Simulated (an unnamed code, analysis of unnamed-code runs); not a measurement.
# B2O3 (Cmc2_1): a line between two O sites for an added hole

Aim: the energy barrier that a trapped hole meets when it moves from one O atom to another one nearby in B2O3 (Cmc2_1). The model is a cell of 80 host atoms.

Method: plane-wave PAW DFT, PBEsol+U; relaxation of all atoms of a supercell at fixed charge in a uniform background; PAW set soft_1, in the unnamed code.

This is a report of a sequence of runs, with most program output left out.

### Step 1. Starting point

The cell holds 80 atoms: 32 B and 48 O. Cell: a = 9.088 Å, b = 9.088 Å, c = 8.268 Å, α = 90.0°, β = 90.0°, γ = 61.2°. It derives from B2O3 (space group Cmc2_1). Nearest the centre at fractional (0.726, 0.419, 0.480): B73 at 0.83 Å, O49 at 1.19 Å, O56 at 1.19 Å, O68 at 2.09 Å, O80 at 2.13 Å, B44 at 2.20 Å, B52 at 2.25 Å, O70 at 2.43 Å.

Hubbard terms: O p 7.0 eV. They were chosen, not fitted, to curb self-interaction in the shells named, the trial site's among them. The two sites are O56 and O49. The cell's shortest repeat is 8.3 Å.

### Step 2. The cell without the carrier

The neutral cell is relaxed first, from small random displacements, so that bond lengths and moments with the carrier can be set beside those of a relaxed cell without it.

neutral.relax/input.yaml

```yaml
crystal:
  lattice:
    - [7.82436686, -4.62351441, 0.0]
    - [7.82436686, 4.62351441, 0.0]
    - [0.0, 0.0, 8.26785375]
  atoms:
    - { symbol: B, position: [0.003135, 0.161969, 0.283844] }
    - { symbol: B, position: [0.496865, 0.338031, 0.033844] }
    - { symbol: B, position: [0.161969, 0.003135, 0.033844] }
    - { symbol: B, position: [0.338031, 0.496865, 0.283844] }
    - { symbol: O, position: [0.377551, 0.122449, 0.250002] }
    - { symbol: O, position: [0.122449, 0.377551, 2.0e-06] }
    - { symbol: O, position: [0.460475, 0.330163, 0.209306] }
    - { symbol: O, position: [0.039525, 0.169837, 0.459306] }
[... 68 atom lines left out ...]
    - { symbol: O, position: [0.960475, 0.830163, 0.709306] }
    - { symbol: O, position: [0.539525, 0.669837, 0.959306] }
    - { symbol: O, position: [0.830163, 0.960475, 0.959306] }
    - { symbol: O, position: [0.669837, 0.539525, 0.709306] }
basis:
  ecutwfc: 420
  xc_grid: 2
hamiltonian:
  xc: pbesol
  hubbard:
    sites: [{ species: O, l: p, u_eff: 7.0 }]
    projectors: ortho-atomic
  pseudopotentials: { kind: paw, paw: { folder: soft_1 }, xc_functional: pbe }
kpoints:
  mp_grid: { grid: [1, 1, 1] }
scf:
  occupations: { method: fermi_dirac, width: 0.01 }
  max_iter: 120
  lower_state_search: "off"
output:
  forces: true
relax:
  f_tol: 0.02
  max_steps: 70
  random_displacement: { amplitude: 0.04, seed: 6747 }
checkpoint:
  write: "../neutral.relax.run"
  compress: false
  write_wavefunctions: true
  write_every: 100000
```

On the command line:

```sh
> dft run input.yaml --threads 8 --pin off --max-ram 18841MiB --backend cpu --events-out ev --progress --plain --runs-dir out
```

It took 11 s on 8 threads of Arm Neoverse V2, shared host; peak memory 0.84 GiB.

The largest displacement from an ideal site is 0.079 Å.

### Step 3. The hole on the first site

The nearest neighbour or neighbours of the site start displaced and the site's starting moment is changed by the carrier's spin, since a carrier doesn't trap itself in the undistorted lattice.

A.relax/input.yaml

```yaml
crystal:
  lattice:
    - [7.82436686, -4.62351441, 0.0]
    - [7.82436686, 4.62351441, 0.0]
    - [0.0, 0.0, 8.26785375]
  atoms:
    - { symbol: B, position: [0.005711, 0.161421, 0.28338] }
    - { symbol: B, position: [0.495525, 0.337166, 0.033384] }
    - { symbol: B, position: [0.16272, 0.004429, 0.033389] }
    - { symbol: B, position: [0.338518, 0.494167, 0.283387] }
    - { symbol: O, position: [0.385338, 0.114593, 0.254966] }
    - { symbol: O, position: [0.115885, 0.384011, 0.004974] }
    - { symbol: O, position: [0.457387, 0.328367, 0.207017] }
    - { symbol: O, position: [0.043853, 0.170234, 0.457007] }
[... 68 atom lines left out ...]
    - { symbol: O, position: [0.957387, 0.828367, 0.70701] }
    - { symbol: O, position: [0.543849, 0.670231, 0.957008] }
    - { symbol: O, position: [0.829707, 0.956011, 0.957009] }
    - { symbol: O, position: [0.67152, 0.542588, 0.707008] }
total_charge: 1
basis:
  ecutwfc: 420
  xc_grid: 2
hamiltonian:
  xc: pbesol
  hubbard:
    sites: [{ species: O, l: p, u_eff: 7.0 }]
    projectors: ortho-atomic
  pseudopotentials: { kind: paw, paw: { folder: soft_1 }, xc_functional: pbe }
kpoints:
  mp_grid: { grid: [1, 1, 1] }
magnetization:
  spin_polarized: true
  initial_magnetization: 1
  spin_locking: { lock_magnetization: hard }
scf:
  occupations: { method: fermi_dirac, width: 0.01 }
  max_iter: 120
  lower_state_search: "off"
output:
  forces: true
relax:
  f_tol: 0.015
  max_steps: 70
  escape_saddle: false
checkpoint:
  write: "../A.relax.run"
  compress: false
  write_wavefunctions: true
  write_every: 100000
```

The job ended after 1.8 min (8 threads; peak memory 1.3 GiB; 13 min of CPU time).

The steps of the relaxation:

| step | energy less that of the first step (eV) | largest force component (eV/Å) |
| --- | --- | --- |
| 1 | 0.0000 | 1.7702 |
| 2 | -0.3222 | 0.9831 |
| 3 | -0.4534 | 0.1370 |
| 4 | -0.4572 | 0.0972 |
| 5 | -0.4308 | 0.4422 |
| 6 | -0.4589 | 0.0472 |
| 7 | -0.4597 | 0.0933 |
| 8 | -0.4214 | 0.3814 |
| 9 | -0.4810 | 0.3132 |
| 10 | -0.4927 | 0.0920 |
| 11 | -0.3598 | 0.7558 |
| 12 | -0.4839 | 0.2952 |
| 13 | -0.4532 | 0.7707 |
| 14 | -0.4958 | 0.0236 |
| 15 | -0.4960 | 0.0144 |

Relaxation steps 5, 8, 11, 12, 13 were tried and not accepted.

The atoms that moved most (Å):

| atom | dx | dy | dz | length |
| --- | --- | --- | --- | --- |
| O56 | 0.000 | -0.048 | 0.145 | 0.153 |
| B73 | -0.064 | -0.035 | -0.036 | 0.081 |
| B12 | 0.064 | -0.035 | -0.036 | 0.081 |
| O45 | 0.000 | 0.032 | 0.027 | 0.042 |
| B54 | 0.025 | -0.020 | 0.015 | 0.036 |
| O35 | 0.000 | -0.025 | -0.025 | 0.036 |
| B51 | -0.026 | -0.019 | 0.015 | 0.035 |
| B33 | -0.004 | 0.031 | 0.008 | 0.033 |

The moves above count from the input, in which the site's nearest neighbours were already displaced; the distances below compare with the cell without the carrier.

Distances from O56 without and with the hole:

| atom | without (Å) | with (Å) |
| --- | --- | --- |
| B12 | 1.37 | 1.54 |
| B73 | 1.37 | 1.54 |
| O80 | 2.41 | 2.34 |
| O17 | 2.41 | 2.34 |

The largest changes of the moments are 0.66 μB on O56, 0.02 μB on O80 and 0.02 μB on O17. The largest part sits on the chosen site.

### Step 4. The hole on the second site

The same start is made on the second site, to get the end of the hop.

B.relax/input.yaml

```yaml
crystal:
  lattice:
    - [7.82436686, -4.62351441, 0.0]
    - [7.82436686, 4.62351441, 0.0]
    - [0.0, 0.0, 8.26785375]
  atoms:
    - { symbol: B, position: [0.005711, 0.161421, 0.28338] }
    - { symbol: B, position: [0.495525, 0.337166, 0.033384] }
[... 41 atom lines left out ...]
    - { symbol: B, position: [0.839692, 0.500406, 0.254118] }
[... 4 atom lines left out ...]
    - { symbol: O, position: [0.829672, 0.456066, 0.457014], spin: 1.0 }
[... 6 atom lines left out ...]
    - { symbol: O, position: [0.615908, 0.384002, 0.504991] }
[... 11 atom lines left out ...]
    - { symbol: O, position: [0.54384, 0.670225, 0.457011] }
[... 4 atom lines left out ...]
    - { symbol: B, position: [0.635047, 0.511373, 0.545731] }
[... 6 atom lines left out ...]
    - { symbol: O, position: [0.67152, 0.542588, 0.707008] }
total_charge: 1
basis:
  ecutwfc: 420
  xc_grid: 2
hamiltonian:
  xc: pbesol
  hubbard:
    sites: [{ species: O, l: p, u_eff: 7.0 }]
    projectors: ortho-atomic
  pseudopotentials: { kind: paw, paw: { folder: soft_1 }, xc_functional: pbe }
kpoints:
  mp_grid: { grid: [1, 1, 1] }
magnetization:
  spin_polarized: true
  initial_magnetization: 1
  spin_locking: { lock_magnetization: hard }
scf:
  occupations: { method: fermi_dirac, width: 0.01 }
  max_iter: 120
  lower_state_search: "off"
output:
  forces: true
relax:
  f_tol: 0.015
  max_steps: 70
  escape_saddle: false
checkpoint:
  write: "../B.relax.run"
  compress: false
  write_wavefunctions: true
  write_every: 100000
```

The job ended after 68 s (8 threads; peak memory 1.3 GiB).

Distances from O49 without and with the hole:

| atom | without (Å) | with (Å) |
| --- | --- | --- |
| B44 | 1.49 | 1.58 |
| B73 | 1.50 | 1.63 |
| B52 | 1.51 | 1.79 |
| O56 | 2.36 | 2.32 |

The largest changes of the moments are 0.68 μB on O49, 0.02 μB on O56 and 0.02 μB on O65. The largest part sits on the chosen site.

### Step 5. Points on the line between the two structures

All atoms move on the straight line between the two relaxed structures, 1.60 amu^1/2 Å long in mass-weighted terms. Each point starts from the state of the point before, once from either end, so that both localised states can be followed; the midpoint is also started with the carrier shared.

A.x0500/input.yaml

```yaml
crystal:
  lattice:
    - [7.82436686, -4.62351441, 0.0]
    - [7.82436686, 4.62351441, 0.0]
    - [0.0, 0.0, 8.26785375]
  atoms:
    - { symbol: B, position: [0.006251, 0.161116, 0.283299] }
    - { symbol: B, position: [0.495529, 0.336851, 0.032241] }
[... 41 atom lines left out ...]
    - { symbol: B, position: [0.83845, 0.49518, 0.274327] }
[... 4 atom lines left out ...]
    - { symbol: O, position: [0.826843, 0.456329, 0.454529] }
[... 6 atom lines left out ...]
    - { symbol: O, position: [0.61867, 0.381709, 0.513571], spin: 1.0 }
[... 11 atom lines left out ...]
    - { symbol: O, position: [0.542324, 0.670837, 0.45769] }
[... 4 atom lines left out ...]
    - { symbol: B, position: [0.656608, 0.516676, 0.538099] }
[... 6 atom lines left out ...]
    - { symbol: O, position: [0.67154, 0.544193, 0.706567] }
total_charge: 1
basis:
  ecutwfc: 420
  xc_grid: 2
hamiltonian:
  xc: pbesol
  hubbard:
    sites: [{ species: O, l: p, u_eff: 7.0 }]
    projectors: ortho-atomic
  pseudopotentials: { kind: paw, paw: { folder: soft_1 }, xc_functional: pbe }
kpoints:
  mp_grid: { grid: [1, 1, 1] }
magnetization:
  spin_polarized: true
  initial_magnetization: 1
  spin_locking: { lock_magnetization: hard }
scf:
  occupations: { method: fermi_dirac, width: 0.01 }
  max_iter: 120
  lower_state_search: "off"
output:
  forces: true
  eigenvalues: true
  eigenstates: { localisation: true }
  write_density: true
  write_potential: true
  volumetric_format: npy
checkpoint:
  read: "../A.x0375.run"
  write: "../A.x0500.run"
  compress: false
  write_wavefunctions: true
  write_every: 100000
```

Run time: 9.2 s. Hardware: 8 threads; peak memory 1.3 GiB; 68 s of CPU time.

From eigenstates.tsv, first k-point; energies on the run's zero. The participation number counts the atoms that a state is spread over, of 80; bands count from 0.

| spin | band | energy (eV) | occupation | participation | largest share on | share |
| --- | --- | --- | --- | --- | --- | --- |
| down | 185 | 3.501 | 1.00 | 13.0 | O65 | 0.20 |
| down | 186 | 3.525 | 1.00 | 15.5 | O36 | 0.14 |
| down | 187 | 3.592 | 1.00 | 18.8 | O75 | 0.11 |
| down | 188 | 3.701 | 1.00 | 17.7 | O65 | 0.16 |
| down | 189 | 3.719 | 1.00 | 20.7 | O26 | 0.13 |
| down | 190 | 3.808 | 1.00 | 7.6 | O65 | 0.33 |
| down | 191 | 5.843 | 0.00 | 1.6 | O56 | 0.78 |
| down | 192 | 14.294 | 0.00 | 32.0 | B52 | 0.11 |
| down | 193 | 14.388 | 0.00 | 52.6 | B52 | 0.06 |
| down | 194 | 14.491 | 0.00 | 29.5 | B12 | 0.12 |
| down | 195 | 14.598 | 0.00 | 32.7 | B12 | 0.09 |
| up | 186 | 3.498 | 1.00 | 12.2 | O65 | 0.21 |
| up | 187 | 3.521 | 1.00 | 15.8 | O45 | 0.13 |
| up | 188 | 3.589 | 1.00 | 18.8 | O75 | 0.12 |
| up | 189 | 3.694 | 1.00 | 15.8 | O65 | 0.18 |
| up | 190 | 3.718 | 1.00 | 20.4 | O26 | 0.13 |
| up | 191 | 3.800 | 1.00 | 7.7 | O65 | 0.33 |
| up | 192 | 14.272 | 0.00 | 49.0 | O56 | 0.05 |
| up | 193 | 14.325 | 0.00 | 27.0 | B52 | 0.12 |
| up | 194 | 14.466 | 0.00 | 24.6 | B12 | 0.14 |
| up | 195 | 14.564 | 0.00 | 26.5 | B12 | 0.12 |
| up | 196 | 14.623 | 0.00 | 34.7 | B54 | 0.08 |

Under PBEsol+U (7 eV) at the zone centre alone, the highest filled state is spin down, spread over 8 of 80 atoms, and the lowest empty one, 2.03 eV above it, is spin down, spread over 2 of 80 atoms.

The largest moments in the atoms' spheres: O56 0.60, O17 0.03, O80 0.03, B73 -0.01, B12 -0.01, O49 0.01 μB.

Spin density in the ab plane at fractional z = 0.480, through the centre, with atoms of O and B within 0.45 Å of it.

Values in units of 1e-1 e/Å³, 13 rows by 16 columns, each cell a mean:
```
 0.0  0.0  0.0  0.0  0.0  0.0  0.0  0.0  0.0  0.0  0.0  0.0  0.0  0.0  0.0  0.0
 0.0  0.0  0.0  0.0  0.0  0.0  0.0  0.0  0.0  0.0  0.0  0.0  0.0  0.0  0.0  0.0
 0.0  0.0  0.0  0.0  0.0  0.0  0.0  0.0  0.0  0.0  0.0  0.0  0.0  0.0  0.0  0.0
 0.0  0.0  0.0  0.0  0.0  0.0  0.0  0.0  0.0  0.0  0.0  0.0  0.0  0.0  0.0  0.0
 0.0  0.0  0.0  0.0  0.0  0.0  0.0  0.0  0.0  0.1  0.0  0.0  0.0  0.0  0.0  0.0
 0.0  0.0  0.0  0.0  0.0  0.0  0.0  0.0  0.0  0.0  0.0  0.0  0.0  0.0  0.0  0.0
 0.0  0.0  0.0  0.0  0.0  0.0  0.0  0.0  0.2  0.4  0.0  0.0  0.0  0.1  0.0  0.0
 0.0  0.0  0.0  0.0  0.0  0.0  0.0  0.0  0.4  7.9  5.7  0.1  0.0  0.0  0.0  0.0
 0.0  0.0  0.0  0.0  0.0  0.0  0.0  0.0 -0.1  2.1  4.7  0.3  0.0  0.0  0.0  0.0
 0.0  0.0  0.0  0.0  0.0  0.0  0.0  0.0  0.0  0.0  0.0  0.0  0.0  0.0  0.0  0.0
 0.0  0.0  0.0  0.0  0.0  0.0  0.0  0.0  0.0  0.0  0.0  0.0  0.0  0.0  0.0  0.0
 0.0  0.0  0.0  0.0  0.0  0.0  0.0  0.0  0.0  0.0  0.0  0.0  0.0  0.0  0.0  0.0
 0.0  0.0  0.0  0.0  0.0  0.0  0.0  0.0  0.0  0.0  0.0  0.0  0.0  0.0  0.0  0.0
```
Columns run along a (9.1 Å), rows up along b (9.1 Å). Atoms in or near the plane, at fractional coordinates: O at (0.05, 0.17), O at (0.33, 0.46), O at (0.12, 0.39), O at (0.04, 0.67), O at (0.33, 0.96), O at (0.12, 0.88), O at (0.54, 0.17), O at (0.83, 0.46), O at (0.62, 0.38), O at (0.54, 0.67), O at (0.83, 0.96), B at (0.99, 0.84), O at (0.62, 0.88).

Valence density in the ab plane at fractional z = 0.480, through the centre, with atoms of O and B within 0.45 Å of it. It is the smooth field of the valence electrons, not physical close to the nuclei.

Values in e/Å³, 13 rows by 16 columns, each cell a mean:
```
0.8 2.4 1.5 0.7 2.5 5.8 2.2 0.4 0.8 2.4 1.5 0.7 2.5 5.8 2.2 0.4
0.9 4.0 4.6 0.9 0.4 1.3 1.4 0.7 0.9 4.0 4.6 0.9 0.4 1.3 1.4 0.7
0.8 0.7 1.2 0.6 0.1 0.1 0.2 0.6 0.7 0.7 1.2 0.6 0.1 0.1 0.2 0.6
3.7 1.7 0.2 0.1 0.0 0.0 0.1 1.2 3.8 1.6 0.2 0.1 0.0 0.0 0.1 1.1
3.8 4.1 0.8 0.1 0.0 0.0 0.1 0.5 4.0 4.0 0.7 0.1 0.0 0.0 0.0 0.5
0.4 1.1 0.8 0.4 0.6 0.4 0.1 0.1 0.4 1.1 0.8 0.4 0.6 0.4 0.1 0.1
0.4 0.9 0.7 0.8 2.8 4.5 1.1 0.2 0.3 0.7 0.6 0.8 2.8 4.2 1.0 0.2
1.0 4.2 3.4 0.7 1.1 3.7 2.4 0.6 0.8 3.1 2.6 0.6 1.2 3.6 2.1 0.5
0.6 2.0 3.3 0.9 0.2 0.3 0.6 0.6 0.6 1.7 2.9 0.9 0.2 0.3 0.5 0.5
1.7 0.8 0.4 0.2 0.1 0.0 0.2 0.9 1.7 0.7 0.3 0.2 0.1 0.0 0.1 0.8
5.3 3.7 0.5 0.1 0.0 0.0 0.1 1.0 5.2 3.5 0.4 0.1 0.0 0.0 0.1 1.0
1.4 2.5 0.9 0.2 0.2 0.1 0.0 0.2 1.4 2.5 0.8 0.2 0.2 0.1 0.0 0.2
0.2 0.5 0.6 0.7 1.7 1.7 0.3 0.1 0.2 0.5 0.6 0.7 1.7 1.7 0.3 0.1
```
Columns run along a (9.1 Å), rows up along b (9.1 Å). Atoms in or near the plane, at fractional coordinates: O at (0.05, 0.17), O at (0.33, 0.46), O at (0.12, 0.39), O at (0.04, 0.67), O at (0.33, 0.96), O at (0.12, 0.88), O at (0.54, 0.17), O at (0.83, 0.46), O at (0.62, 0.38), O at (0.54, 0.67), O at (0.83, 0.96), B at (0.99, 0.84), O at (0.62, 0.88).

Electrostatic potential energy in the ab plane at fractional z = 0.480, through the centre, with atoms of O and B within 0.45 Å of it. With pseudopotentials it is smooth inside the atoms' cores, unlike the true potential.

Ten even steps from '0' (-33 eV) to '9' (14 eV), each cell a mean:
```
9755234001789865325100489
7312567300477621367510167
5300388853543510158874453
1431289998731342159998851
2476799999863367689999974
4579999999985478999999986
1269999999972148999999995
0027999999982005999999996
3015899999996103899999999
8535789999999634689999999
9863478789999874358889999
9862034137999874126225999
9755334001688865446201599
8311567300377610367610278
6400288853444510058874565
2431289998620341148999873
2366799999852366679999985
4578999999874468899999987
1158999999972037999999995
0027999999982005899999996
4015899999996103899999999
8546789999999744789999999
9864478789999874357789999
9862144137999984125225899
```
Columns run along a (9.1 Å; values clipped at the 3rd and 97th percentile), rows up along b (9.1 Å). Atoms in or near the plane, at fractional coordinates: O at (0.05, 0.17), O at (0.33, 0.46), O at (0.12, 0.39), O at (0.04, 0.67), O at (0.33, 0.96), O at (0.12, 0.88), O at (0.54, 0.17), O at (0.83, 0.46), O at (0.62, 0.38), O at (0.54, 0.67), O at (0.83, 0.96), B at (0.99, 0.84), O at (0.62, 0.88).

Free energies from the first end:

| started from | fraction | energy (eV) | moment change on O56 (μB) | on O49 (μB) |
| --- | --- | --- | --- | --- |
| first site | 0 | 0.000 | 0.66 | 0.00 |
| first site | 0.125 | 0.044 | 0.65 | 0.00 |
| first site | 0.25 | 0.172 | 0.63 | 0.00 |
| first site | 0.375 | 0.382 | 0.61 | 0.01 |
| first site | 0.5 | 0.669 | 0.60 | 0.01 |
| first site | 0.625 | 1.032 | 0.58 | 0.01 |
| second site | 0.875 | 0.887 | 0.03 | 0.66 |
| second site | 0.75 | 0.995 | 0.05 | 0.64 |
| second site | 0.625 | 1.161 | 0.08 | 0.59 |
| second site | 0.5 | 0.669 | 0.60 | 0.01 |
| second site | 0.375 | 0.382 | 0.61 | 0.01 |
| shared | 0.5 | 0.669 | 0.60 | 0.01 |
| second site | 1 | 0.850 | 0.03 | 0.68 |

### Step 6. Summary of results

```
barrier forward                               : 1.03 eV
barrier backward                              : 0.18 eV
distance of the two sites without the carrier : 2.36 Å
carrier at the midpoint                       : on one site
```

What this shows: On this line the hole must cross 1.03 eV to hop 2.36 Å; the second site lies 0.85 eV higher, and the way back costs 0.18 eV. At the midpoint the lowest state found keeps the carrier on one site, so the two localised curves cross in a cusp. This suggests weak coupling and a hop slower than the barrier alone implies, though U itself penalises the shared state. The start with the carrier shared fell onto one site. With an assumed attempt frequency of 1e13 per second the rate at 300 K would be 5e-05 per second for this barrier, if every crossing succeeded. A straight line need not be the lowest path, so the true barrier at this U can be lower, or higher if the ends can still break their symmetry; the top can also fall between the computed points, which would raise it. No run compares the localised hole with one spread in the band, so its binding is unknown and the barrier may exceed it. The program's search for lower electronic states was switched off in all runs, so that each state is followed; none is shown to be the lowest at its structure. No image-charge correction is applied; it nearly cancels along the line while the charge stays localised. Keep in mind: sampling at the zone centre alone can move energies of charged and open-shell states by tenths of an eV or more in cells of this size; the images are only 8.3 Å apart; gap and trapping depend on the U chosen (O p 7.0 eV).

[Logs are printed without paths, hosts, clocks, repeated set-up lines and the standing remarks that a program may print on its own settings, such as how far it seeks lower states.]

[Hosts, paths, dates, database ids (printed as entryN), source tags and the programs' standing remarks are cut or masked in the printed files.]
